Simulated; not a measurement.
# Bands by layer and vacuum level of trilayer T-GeI2

Aim: the bands that angle-resolved photoemission would see on trilayer T-GeI2, and the vacuum level.

Method: DFT, PBEsol, plane-wave PAW, default files, scalar-relativistic, in the first sound run; inputs show where later runs differ.

Report form: the programs' logs are mostly left out.

## (1) Set-up

The cell holds 9 atoms: 6 I and 3 Ge. Cell: a = 4.130 Å, b = 4.130 Å, c = 31.975 Å, α = 90.0°, β = 90.0°, γ = 120.0°. It derives from GeI2. How the cell was made: sheets cut from a layered crystal; 3 sheets. Regions: L1, 1 atom (1 I); L2, 1 atom (1 Ge); L3, 1 atom (1 I); mid, 1 atom (1 Ge); rest, 5 atoms (4 I and 1 Ge). Vacuum lies along c.

## (2) Relaxing the atoms

The cut or typed positions aren't at rest, and spectra shift with geometry, so the relaxation comes first. A dispersion term is on, which sets the spacing of the sheets.

Contents of input.yaml:

```yaml
crystal:
  lattice:
    - [4.13, 0.0, 0.0]
    - [-2.065, 3.576684918, 0.0]
    - [0.0, 0.0, 31.975]
  atoms:
    - { symbol: I, position: [0.333333333, 0.666666667, 0.765441751] }
    - { symbol: Ge, position: [0.0, 0.0, 0.712353401] }
    - { symbol: I, position: [0.666666667, 0.333333333, 0.659265051] }
    - { symbol: I, position: [0.333333333, 0.666666667, 0.55308835] }
    - { symbol: Ge, position: [0.0, 0.0, 0.5] }
    - { symbol: I, position: [0.666666667, 0.333333333, 0.44691165] }
    - { symbol: I, position: [0.333333333, 0.666666667, 0.340734949] }
    - { symbol: Ge, position: [0.0, 0.0, 0.287646599] }
    - { symbol: I, position: [0.666666667, 0.333333333, 0.234558249] }
kpoints:
  mp_grid: { grid: [6, 6, 1] }
scf:
  occupations: { method: fermi_dirac, width: 0.02 }
  n_extra_bands: 9
hamiltonian:
  xc: pbesol
  pseudopotentials: { kind: paw }
  dispersion: d3bj
output:
  forces: true
  write_potential: true
  volumetric_format: []
relax:
  f_tol: 0.03
  max_steps: 45
```

Run with:

```bash
$ dft run input.yaml --threads 4 --pin off --max-ram 12288MiB --backend cpu --events-out ev --progress --plain --runs-dir out
```

Wall time 16 s (4 threads of Arm Neoverse V1, shared host); peak memory 1.2 GiB.

Step by step:

| step | energy less that of the first step (eV) | largest force component (eV/Å) |
| --- | --- | --- |
| 1 | 0.0000 | 0.3263 |
| 2 | -0.0422 | 0.2206 |
| 3 | -0.0680 | 0.0358 |
| 4 | -0.0684 | 0.0031 |

The run keeps the 12 symmetry operations that it works with, so distortions that break them were not tested.

The atoms that moved most (Å):

| atom | dx | dy | dz | length |
| --- | --- | --- | --- | --- |
| I3 | 0.000 | 0.000 | -0.265 | 0.265 |
| I7 | 0.000 | 0.000 | 0.265 | 0.265 |
| Ge2 | 0.000 | 0.000 | -0.218 | 0.218 |
| Ge8 | 0.000 | 0.000 | 0.218 | 0.218 |
| I1 | 0.000 | 0.000 | -0.171 | 0.171 |
| I9 | 0.000 | 0.000 | 0.171 | 0.171 |
| I6 | 0.000 | 0.000 | -0.041 | 0.041 |
| I4 | 0.000 | 0.000 | 0.041 | 0.041 |

This step gave:

| Quantity | Value |
| --- | --- |
| free energy | -57359.5190 eV |
| Fermi energy | 3.143 eV |
| symmetry operations | 12 |
| gap on the k-mesh | 1.864 eV |
| ionisation potential, upper face | 5.504 eV |
| upper vacuum level less the lowest empty level (Kohn–Sham affinity) | 3.640 eV |
| ionisation potential, lower face | 5.504 eV |

The relaxation ends 7.6 meV an atom lower, with a largest force component of 0.0031 eV/Å.

## (3) Layer-resolved bands, DOS and potential

This is the main run. States are solved along the surface zone's path and weighed by where they lie along the normal, since photoemission sees the top layers.

Contents of input.yaml:

```yaml
crystal:
  lattice:
    - [4.1300000002, 0.0, 0.0]
    - [-2.0650000001, 3.5766849178, 0.0]
    - [0.0, 0.0, 31.975]
  atoms:
    - { symbol: I, position: [0.3333333333, 0.6666666667, 0.76009024] }
    - { symbol: Ge, position: [0.0, 0.0, 0.7055302066] }
    - { symbol: I, position: [0.6666666667, 0.3333333333, 0.6509871462] }
    - { symbol: I, position: [0.3333333333, 0.6666666667, 0.5543682757] }
    - { symbol: Ge, position: [0.0, 0.0, 0.5] }
    - { symbol: I, position: [0.6666666667, 0.3333333333, 0.4456317243] }
    - { symbol: I, position: [0.3333333333, 0.6666666667, 0.3490128538] }
    - { symbol: Ge, position: [0.0, 0.0, 0.2944697934] }
    - { symbol: I, position: [0.6666666667, 0.3333333333, 0.23990976] }
kpoints:
  mp_grid: { grid: [6, 6, 1] }
scf:
  occupations: { method: fermi_dirac, width: 0.02 }
  n_extra_bands: 16
hamiltonian:
  xc: pbesol
  pseudopotentials: { kind: paw }
output:
  forces: true
  write_potential: true
  volumetric_format: []
  efg: { contact_densities: true }
  dos:
    projected: true
    de: 0.05
    e_range: [-30, 12]
    method: { smearing: { sigma: 0.12, scheme: gaussian } }
  eigenstates:
    kpoints:
      - [0.33333333, 0.33333333, 0.0]
      - [0.31666667, 0.31666667, 0.0]
      - [0.3, 0.3, 0.0]
      - [0.28333333, 0.28333333, 0.0]
      - [0.26666667, 0.26666667, 0.0]
      - [0.25, 0.25, 0.0]
      # [... 40 more points ...]
      - [0.36666667, 0.26666667, 0.0]
      - [0.35, 0.3, 0.0]
    e_range: [-8.0, 6.0]
    unfold:
      supercell_matrix: [[1, 0, 0], [0, 1, 0], [0, 0, 1]]
      layers:
        axis: 3
        edges: [0.114813, 0.321741, 0.418168, 0.581832, 0.678258, 0.885187]
```

Run time: 38 s. Hardware: 4 threads; peak memory 1.7 GiB; 2.5 min of CPU time.

This step gave:

* free energy: -57357.1177 eV
* Fermi energy: 3.142 eV
* zero of energy: valence-band maximum
* share of occupied states in no projected shell: 0.0037 of the occupied states in the window
* ionisation potential, upper face: 5.480 eV
* ionisation potential, lower face: 5.480 eV
* gap on the path: 1.84 eV

A(k,E), total over k along the path and E. Zero: valence-band maximum.

Ten even steps from '0' (0.1 eV⁻¹) to '9' (14.2 eV⁻¹), each cell a mean:
```
000000000000000000112222221000
222211000000000000011122211222
333343321000000012222222233333
222223344310001344444333344322
111112234565556532222222211111
000000000123332110000000000000
000000000000000000000000000000
000000000000000000000000000000
000000000000000000000000000000
111112222222112221100000000001
112211111112222112222111122221
221122224568985433444444321122
222222344455456532223333343322
222233323431112344433222222222
011232233211111223223344432100
223333331000000012222222233322
554333200000000001121100012355
222110000000000000011222222222
000000000000000000000001100000
000000000000000000000000000000
000000000000000000000000000000
000000000000000000000000000000
```
Columns: k along the path (Å⁻¹) from 0 to 2.40; rows upwards: E (eV) from -6.75 to 4.93.

A(k,E), top over k along the path and E. Zero: valence-band maximum.

Ten even steps from '_' (0.01 eV⁻¹) to '@' (3.05 eV⁻¹), each cell a mean:
```
______________________......__________..::::::::::::..______
::::::::....__________________________......::::......::::::
============--::..______________..::::--------------========
------------========::........--++++++========--==++++==----
......::::::--==++**##******##**==--::::::::::::::..........
__________________..::--==----::....________________________
____________________________________________________________
____________________________________________________________
____________________________________________________________
____........::::::::::......::::::....______________________
....::::..............::::::::....::::::..........::::::::..
............::::--==++%%@@%%++----------======----::........
----::::::::--====--++++--++**++==::::::----------==--------
::::::::------::--++--......--==++++==----::::::::::::::::::
__....::::::::--==::..______....::::::::----======--::..____
::::--------==--..______________..::::..........::--------::
**++==----::..______________________..::....______....--++**
........________________________________..::::::::::::::....
____________________________________________________________
____________________________________________________________
____________________________________________________________
____________________________________________________________
```
Columns: k along the path (Å⁻¹) from 0 to 2.40; rows upwards: E (eV) from -6.75 to 4.93.

A(k,E), middle over k along the path and E. Zero: valence-band maximum.

Ten even steps from '0' (0.02 eV⁻¹) to '9' (4.22 eV⁻¹), each cell a mean:
```
000000000000000000112222221000
333221000000000000112222211233
333333331000000012222222223333
222223334421011344544433333322
111122234566566532222222221111
000000000123432111000000000000
000000000000000000000000000000
000000000000000000000000000000
000000000000000000000000000000
111111222222222221100000000011
111111111112222122222111122211
222222224568986444443333321122
222212344455456532223333332222
221223323321112344432222222222
011222233321111223223344332110
223332332000000012222112233322
544333210000000001221100012445
222210000000000000011221222222
000000000000000000000011110000
000000000000000000000000000000
000000000000000000000000000000
000000000000000000000000000000
```
Columns: k along the path (Å⁻¹) from 0 to 2.40; rows upwards: E (eV) from -6.75 to 4.93.

Peaks of A(k,E) at the labelled points: for each region the eleven nearest the zero at most, each over 6 % of that point's highest, and the highest may be left out; weight and spread sum the levels within three half widths or 0.3 eV, so near peaks share levels. Peaks of the spectral function, the first 40 of 86 rows:

| point | weight on | E (eV) | A (1/eV) | weight near the peak | rms spread of levels (eV) |
| --- | --- | --- | --- | --- | --- |
| K | total | -3.73 | 9.825 | 7 | 0.15 |
| K | total | -2.33 | 5.008 | 2 | 0 |
| K | total | -1.85 | 5.334 | 4 | 0.213 |
| K | total | -1.43 | 5.244 | 5 | 0.324 |
| K | total | -0.99 | 3.206 | 4 | 0.338 |
| K | total | -0.63 | 3.061 | 3 | 0.291 |
| K | total | -0.29 | 2.752 | 2 | 0.174 |
| K | total | 2.91 | 4.899 | 2 | 0 |
| K | total | 3.41 | 6.077 | 3 | 0.085 |
| K | total | 3.93 | 7.452 | 5 | 0.219 |
| K | top | -3.91 | 2.088 | 1.869 | 0.193 |
| K | top | -3.71 | 2.24 | 1.65 | 0.151 |
| K | top | -2.33 | 0.954 | 0.363 | 0 |
| K | top | -1.85 | 1.407 | 0.869 | 0.202 |
| K | top | -1.43 | 0.858 | 1.021 | 0.318 |
| K | top | -0.99 | 0.551 | 0.74 | 0.361 |
| K | top | -0.63 | 0.783 | 0.603 | 0.255 |
| K | top | -0.29 | 0.489 | 0.452 | 0.165 |
| K | top | 2.91 | 1.063 | 0.409 | 0 |
| K | top | 3.39 | 1.918 | 0.911 | 0.071 |
| K | top | 3.93 | 1.73 | 1.033 | 0.197 |
| K | middle | -4.17 | 2.596 | 1.607 | 0.161 |
| K | middle | -3.75 | 2.837 | 2.765 | 0.251 |
| K | middle | -2.33 | 1.703 | 0.736 | 0 |
| K | middle | -1.43 | 1.922 | 1.325 | 0.246 |
| K | middle | -0.99 | 1.196 | 1.261 | 0.22 |
| K | middle | -0.27 | 1.044 | 0.458 | 0.059 |
| K | middle | 2.89 | 1.72 | 0.757 | 0 |
| K | middle | 3.57 | 1.341 | 1.406 | 0.188 |
| K | middle | 3.93 | 2.329 | 1.808 | 0.24 |
| K | middle | 4.23 | 1.428 | 1.396 | 0.152 |
| Γ | total | -2.77 | 2.627 | 1 | 0 |
| Γ | total | -2.25 | 3.05 | 1 | 0 |
| Γ | total | -1.35 | 16.07 | 14 | 0.171 |
| Γ | total | -1.13 | 16.44 | 14 | 0.171 |
| Γ | total | -0.41 | 3.485 | 2 | 0.203 |
| Γ | total | -0.01 | 2.936 | 2 | 0.203 |
| Γ | total | 2.01 | 5.776 | 5 | 0.231 |
| Γ | total | 2.53 | 10.77 | 7 | 0.165 |
| Γ | top | -2.77 | 0.358 | 0.116 | 0 |

The DOS has structure finer than the step of the table below, so its rows give means over 1 eV, whole bins alone (the curve runs from -26.2 to 5.98 eV). Peaks (eV: height): total -24.3: 133, -12.1: 20.0; I 5p -3.1: 7.99, -2.4: 8.70, -1.8: 13.6, -1.4: 12.1; I 5s -12.1: 18.8; Ge 4p -12.3: 1.43, -3.1: 2.46, 3.1: 8.71, 4.2: 2.73; Ge 4s -7.8: 8.09, -7.4: 4.14, -0.6: 1.56.

DOS against E, zero at the valence-band maximum; means over each step; values in states/eV/cell:

| E (eV) | total | I 5p | I 5s | Ge 4p | Ge 4s | Ge 3d |
| --- | --- | --- | --- | --- | --- | --- |
| -25 | 1.52 | 2.7e-4 | 1.4e-4 | 1.1e-5 | 0 | 1.52 |
| -24 | 28.5 | 0.00477 | 0.00245 | 2.1e-4 | 8.2e-6 | 28.5 |
| -23 | 0 | 0 | 0 | 0 | 0 | 0 |
| -22 | 0 | 0 | 0 | 0 | 0 | 0 |
| -21 | 0 | 0 | 0 | 0 | 0 | 0 |
| -20 | 0 | 0 | 0 | 0 | 0 | 0 |
| -19 | 0 | 0 | 0 | 0 | 0 | 0 |
| -18 | 0 | 0 | 0 | 0 | 0 | 0 |
| -17 | 0 | 0 | 0 | 0 | 0 | 0 |
| -16 | 0 | 0 | 0 | 0 | 0 | 0 |
| -15 | 0 | 0 | 0 | 0 | 0 | 0 |
| -14 | 0.0172 | 2.0e-4 | 0.0140 | 1.4e-4 | 0.00287 | 0 |
| -13 | 3.61 | 0.0752 | 2.96 | 0.244 | 0.328 | 1.6e-4 |
| -12 | 8.37 | 0.0420 | 7.69 | 0.536 | 0.0944 | 0.00251 |
| -11 | 0 | 0 | 0 | 0 | 0 | 0 |
| -10 | 0 | 0 | 0 | 0 | 0 | 0 |
| -9 | 0 | 0 | 0 | 0 | 0 | 0 |
| -8 | 3.53 | 0.812 | 0.171 | 4.5e-4 | 2.53 | 0 |
| -7 | 2.47 | 0.572 | 0.351 | 6.3e-4 | 1.54 | 0 |
| -6 | 0 | 2.3e-5 | 2.2e-5 | 0 | 5.8e-5 | 0 |
| -5 | 0.545 | 0.362 | 0.00683 | 0.173 | 4.7e-4 | 0 |
| -4 | 5.83 | 3.99 | 0.0886 | 1.69 | 0.0283 | 4.1e-4 |
| -3 | 8.08 | 5.92 | 0.113 | 1.91 | 0.0740 | 5.6e-4 |
| -2 | 10.3 | 9.01 | 0.0767 | 1.03 | 0.128 | 0.00226 |
| -1 | 8.37 | 7.44 | 0.0214 | 0.187 | 0.628 | 0.00177 |
| 0 | 2.85 | 2.18 | 0.00581 | 0.0500 | 0.580 | 0 |
| 1 | 0 | 0 | 0 | 1.4e-5 | 0 | 0 |
| 2 | 1.32 | 0.222 | 0.0796 | 0.953 | 0.00213 | 0 |
| 3 | 11.6 | 3.15 | 0.275 | 7.27 | 0.00995 | 0 |
| 4 | 5.31 | 1.72 | 0.0976 | 2.87 | 0.00419 | 0 |
| 5 | 3.77 | 0.0749 | 0.00224 | 0.0572 | 0.00281 | 0 |

Sums over each group's atoms; a table of it gives point samples, which can step over narrow peaks. Table of DOS of the group by E, zero at the valence-band maximum; 7 of 15 lines; values in states/eV:

| E (eV) | other layers: I 5p | other layers: I 5s | layer 1: I 5p | layer 3: I 5p | layer 2: Ge 4s | other layers: Ge 4s | middle: Ge 4p |
| --- | --- | --- | --- | --- | --- | --- | --- |
| -14 | 0 | 0 | 0 | 0 | 0 | 0 | 0 |
| -12 | 0.0203 | 5.28 | 0.00347 | 0.00558 | 0.0234 | 0.0234 | 0.114 |
| -10 | 0 | 0 | 0 | 0 | 0 | 0 | 0 |
| -8 | 0.631 | 0.0763 | 0.137 | 0.144 | 0.893 | 0.893 | 1.7e-4 |
| -6 | 0 | 0 | 0 | 0 | 0 | 0 | 0 |
| -4 | 2.06 | 0.0529 | 0.559 | 0.589 | 0.00177 | 0.00177 | 0.422 |
| -2 | 7.08 | 0.0725 | 2.30 | 1.64 | 0.0540 | 0.0540 | 0.480 |
| 0 | 1.19 | 0.00351 | 0.252 | 0.298 | 0.151 | 0.151 | 0.00775 |
| 2 | 0.0573 | 0.0401 | 0.0130 | 0.0131 | 2.3e-4 | 2.3e-4 | 0.172 |
| 4 | 0.821 | 0.0459 | 0.130 | 0.176 | 6.1e-4 | 6.1e-4 | 0.790 |

Simulated valence spectra by photon energy, shown to 13 eV, since a deeper line would dwarf them at some energies; the 100 % can be that line's tail at the edge; this run's widths, added to any smearing of the DOS itself: Gaussian 0.1 eV, Lorentzian 0.05 eV plus 0.08 an eV of depth. Table of intensity by binding energy, zero at the valence-band maximum; values in % of the maximum within 13 eV:

| binding energy (eV) | 21.2 eV | 100 eV | 1486.7 eV | 8047.8 eV | 9251.7 eV |
| --- | --- | --- | --- | --- | --- |
| -1.0 | 1.07 | 2.26 | 1.60 | 1.20 | 1.12 |
| -0.5 | 1.83 | 2.78 | 2.52 | 1.97 | 1.83 |
| 0.0 | 17.7 | 14.8 | 23.2 | 20.0 | 18.5 |
| 0.5 | 45.0 | 33.5 | 57.5 | 49.4 | 45.7 |
| 1.0 | 60.2 | 28.4 | 65.0 | 52.9 | 48.4 |
| 1.5 | 84.1 | 32.9 | 87.6 | 69.8 | 63.6 |
| 2.0 | 90.4 | 38.5 | 90.5 | 70.0 | 63.8 |
| 2.5 | 62.8 | 27.8 | 65.8 | 50.2 | 45.7 |
| 3.0 | 55.2 | 26.1 | 59.4 | 45.1 | 41.2 |
| 3.5 | 48.0 | 22.9 | 52.5 | 39.6 | 36.1 |
| 4.0 | 33.5 | 17.3 | 37.2 | 27.8 | 25.4 |
| 4.5 | 20.0 | 11.7 | 23.3 | 17.5 | 16.0 |
| 5.0 | 5.33 | 6.33 | 7.41 | 5.87 | 5.45 |
| 5.5 | 2.42 | 6.03 | 4.66 | 4.04 | 3.83 |
| 6.0 | 1.81 | 7.43 | 5.00 | 4.77 | 4.57 |
| 6.5 | 2.21 | 12.3 | 8.49 | 8.85 | 8.53 |
| 7.0 | 4.87 | 29.8 | 21.9 | 23.9 | 23.1 |
| 7.5 | 7.62 | 47.7 | 35.8 | 39.0 | 37.6 |
| 8.0 | 5.81 | 37.1 | 27.5 | 29.5 | 28.4 |
| 8.5 | 1.92 | 15.4 | 9.98 | 10.6 | 10.3 |
| 9.0 | 0.909 | 10.7 | 5.95 | 6.45 | 6.29 |
| 9.5 | 0.568 | 10.2 | 5.28 | 5.97 | 5.88 |
| 10.0 | 0.405 | 11.4 | 5.93 | 7.11 | 7.04 |
| 10.5 | 0.312 | 14.6 | 7.97 | 10.2 | 10.1 |
| 11.0 | 0.251 | 21.9 | 12.9 | 17.5 | 17.5 |
| 11.5 | - | 41.7 | 26.6 | 37.6 | 37.6 |
| 12.0 | - | 87.0 | 58.9 | 85.1 | 85.1 |
| 12.5 | - | 91.1 | 63.5 | 91.7 | 91.6 |

Maxima picked by a test of local sharpness, so broad peaks and shoulders can be missing; peaks within 0.45 eV of a curve's cut are left out. Valence peaks, by row, the first 40 of 47 rows:

| photon energy (eV) | binding energy (eV) | height (% of the maximum within 13 eV) | main shell | its share (%) |
| --- | --- | --- | --- | --- |
| 21.2 | 7.649 | 7.852 | I 5p | 99.3 |
| 21.2 | 3.149 | 58.16 | I 5p | 89.5 |
| 21.2 | 2.399 | 65.97 | I 5p | 93.06 |
| 21.2 | 1.849 | 100 | I 5p | 96.66 |
| 21.2 | 1.449 | 86.81 | I 5p | 98.38 |
| 21.2 | 0.5989 | 50.23 | I 5p | 98.9 |
| 21.2 | 0.2989 | 42.52 | I 5p | 98.96 |
| 100 | 24.3 | 949.7 | Ge 3d | 99.97 |
| 100 | 12.25 | 100 | I 5s | 90.04 |
| 100 | 7.649 | 49.13 | Ge 4s | 75.56 |
| 100 | 3.149 | 27.5 | I 5p | 60.57 |
| 100 | 2.399 | 28.85 | I 5p | 69.94 |
| 100 | 1.899 | 41.7 | I 5p | 79.15 |
| 100 | 1.399 | 34.13 | I 5p | 79.32 |
| 100 | 1.199 | 35.1 | I 5p | 75.2 |
| 100 | 0.5989 | 37.43 | Ge 4s | 49.97 |
| 100 | 0.2489 | 33.22 | Ge 4s | 52.45 |
| 1487 | 24.3 | 156.6 | Ge 3d | 99.85 |
| 1487 | 12.3 | 69.07 | I 5s | 93.18 |
| 1487 | 7.649 | 36.94 | Ge 4s | 65.34 |
| 1487 | 3.149 | 62.72 | I 5p | 83.01 |
| 1487 | 2.399 | 68.95 | I 5p | 88.07 |
| 1487 | 1.899 | 100 | I 5p | 92.28 |
| 1487 | 1.449 | 90.8 | I 5p | 94.91 |
| 1487 | 1.199 | 87.18 | I 5p | 93.73 |
| 1487 | 0.5989 | 62.64 | I 5p | 78.77 |
| 1487 | 0.2989 | 54.96 | I 5p | 77.04 |
| 8048 | 24.3 | 6.962 | Ge 3d | 95.66 |
| 8048 | 12.3 | 100 | I 5s | 97.37 |
| 8048 | 7.649 | 39.98 | Ge 4s | 67.86 |
| 8048 | 3.149 | 47.52 | I 5p | 87.35 |
| 8048 | 2.399 | 52.96 | I 5p | 91.12 |
| 8048 | 1.849 | 77.62 | I 5p | 93.69 |
| 8048 | 1.399 | 72.55 | I 5p | 94.8 |
| 8048 | 1.199 | 70.14 | I 5p | 92.85 |
| 8048 | 0.5989 | 53.42 | I 5p | 73.46 |
| 8048 | 0.2989 | 47.43 | I 5p | 71.36 |
| 9252 | 24.3 | 5.127 | Ge 3d | 94.17 |
| 9252 | 12.3 | 100 | I 5s | 97.55 |
| 9252 | 7.649 | 38.5 | Ge 4s | 68.09 |

From the valence-band maximum. Table of planar mean, electrostatic potential by z:

| z (Å) | planar mean, electrostatic potential (eV) |
| --- | --- |
| 0 | 5.48 |
| 2 | 5.48 |
| 4 | 5.48 |
| 6 | 5.10 |
| 8 | -1.69 |
| 10 | -2.23 |
| 12 | 1.10 |
| 14 | -1.02 |
| 16 | -4.37 |
| 18 | -1.05 |
| 20 | 0.888 |
| 22 | -2.34 |
| 24 | -1.61 |
| 26 | 5.13 |
| 28 | 5.48 |
| 30 | 5.48 |

Shapes are the site's partial DOS without matrix elements, which overweights lines from ligand s bands. Table of intensity by emission energy less the core level's binding energy, zero at the valence-band maximum; read off at these points; values in % of the unpolarised maximum:

| emission energy less the core level's binding energy (eV) | Ge K-beta valence | Ge K-beta valence, E along x | Ge K-beta valence, E along y | Ge K-beta valence, E along z | Ge L3-N1 |
| --- | --- | --- | --- | --- | --- |
| -26.0 | 0.540 | 0.538 | 0.538 | 0.542 | 0.264 |
| -25.0 | 0.605 | 0.604 | 0.604 | 0.607 | 0.297 |
| -24.0 | 0.683 | 0.681 | 0.681 | 0.685 | 0.337 |
| -23.0 | 0.777 | 0.775 | 0.775 | 0.780 | 0.385 |
| -22.0 | 0.895 | 0.893 | 0.893 | 0.899 | 0.447 |
| -21.0 | 1.05 | 1.04 | 1.04 | 1.05 | 0.525 |
| -20.0 | 1.25 | 1.25 | 1.25 | 1.25 | 0.627 |
| -19.0 | 1.53 | 1.52 | 1.52 | 1.53 | 0.767 |
| -18.0 | 1.93 | 1.93 | 1.93 | 1.92 | 0.968 |
| -17.0 | 2.55 | 2.56 | 2.56 | 2.53 | 1.28 |
| -16.0 | 3.60 | 3.63 | 3.63 | 3.55 | 1.82 |
| -15.0 | 5.60 | 5.68 | 5.68 | 5.45 | 2.96 |
| -14.0 | 9.64 | 9.79 | 9.79 | 9.33 | 5.98 |
| -13.0 | 15.7 | 15.7 | 15.7 | 15.8 | 10.6 |
| -12.3 | 17.7 | 17.3 | 17.3 | 18.6 | 10.4 |
| -12.0 | 17.1 | 16.6 | 16.6 | 18.2 | 9.56 |
| -11.0 | 12.1 | 11.6 | 11.6 | 13.0 | 8.18 |
| -10.0 | 8.68 | 8.43 | 8.43 | 9.20 | 12.5 |
| -9.0 | 8.12 | 7.94 | 7.94 | 8.47 | 31.5 |
| -8.0 | 9.67 | 9.49 | 9.49 | 10.0 | 88.2 |
| -7.0 | 14.0 | 13.7 | 13.7 | 14.6 | 77.5 |
| -6.0 | 24.7 | 24.1 | 24.1 | 26.0 | 26.5 |
| -5.0 | 50.3 | 49.0 | 49.0 | 53.0 | 11.2 |
| -4.0 | 86.9 | 85.8 | 85.8 | 89.0 | 8.32 |
| -3.2 | 99.9 | 100 | 100 | 99.8 | 9.18 |
| -3.1 | 99.8 | 100 | 100 | 99.4 | 9.33 |
| -3.0 | 99.3 | 99.6 | 99.6 | 98.6 | 9.50 |
| -2.0 | 76.2 | 77.9 | 77.9 | 72.9 | 14.4 |
| -1.0 | 42.9 | 44.9 | 44.9 | 39.0 | 33.2 |
| 0.0 | 22.1 | 23.2 | 23.2 | 19.9 | 31.0 |
| 1.0 | 12.1 | 12.5 | 12.5 | 11.1 | 7.22 |

(Part 1 of 2 ends here.)

[Logs are printed without paths, hosts, clocks, repeated set-up lines and the standing remarks that a program may print on its own settings, such as how far it seeks lower states.]

[Hosts, paths, dates, database ids (printed as entryN), source tags and the programs' standing remarks are cut or masked in the printed files.]

[Maps of the electrostatic potential energy from the program leave out the sawtooth potential of an applied field or a dipole correction, so their vacuum need not be flat; work functions include it.]
